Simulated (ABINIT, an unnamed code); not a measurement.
An input for ABINIT 10.8.3 (TaAlO4 (Cmmm)):

```
acell 3*1.0 Angstrom
rprim 
  3.224356000000 -3.279989000000 0.000000000000
  3.224356000000 3.279989000000 0.000000000000
  0.000000000000 0.000000000000 3.013948000000
ntypat 3
znucl 73 13 8
natom 6
typat 1 2 3 3 3 3
xred 
  0.000000000000 0.000000000000 0.000000000000
  0.500000000000 0.500000000000 0.500000000000
  0.691802000000 0.691802000000 0.000000000000
  0.798437000000 0.201563000000 0.500000000000
  0.201563000000 0.798437000000 0.500000000000
  0.308198000000 0.308198000000 0.000000000000
pp_dirpath "pseudos"
pseudos "Ta.upf, Al.upf, O.upf"
ecut 36
ngkpt 2 2 4
nshiftk 1
shiftk 0 0 0
kptopt 1
chksymbreak 0
irdden 1
istwfk *1
nband 131
prtvol 0
optdriver 6
gwr_task "HDIAGO"
paral_kgb 0
occopt 1
indata_prefix "in"
outdata_prefix "out"
tmpdata_prefix "tmp"
```

```sh
OMP_NUM_THREADS=1 mpirun -n 4 abinit run.abi > log
```

Question: How long will it take on 4 MPI ranks of Intel Xeon Platinum 8488C (Sapphire Rapids), shared host, and how much memory?

It took 2.2 min; on shared hardware allow 67 s to 4.5 min. Peak host memory was 4.5 GiB.

[Paths, hosts, dates, memory and timing lines, banners, echoed tables and standing remarks are left out of the program output.]

[Logs are printed without paths, hosts, clocks, repeated set-up lines and the standing remarks that a program may print on its own settings, such as how far it seeks lower states.]

[Runs of the session that timed out or met a known fault of the program may be left out.]

[Hosts, paths, dates, database ids (printed as entryN), source tags and the programs' standing remarks are cut or masked in the printed files.]

[G0W0 gaps are taken among the corrected bands and points alone; a level outside them can change the order at an edge.]

[Where the unnamed code stands beside ABINIT at settings called matched, ABINIT's density can come from a denser mesh and the files from another edition; pairs whose starting gaps differed by over 0.03 eV were left out, so agreement reads better than it is.]
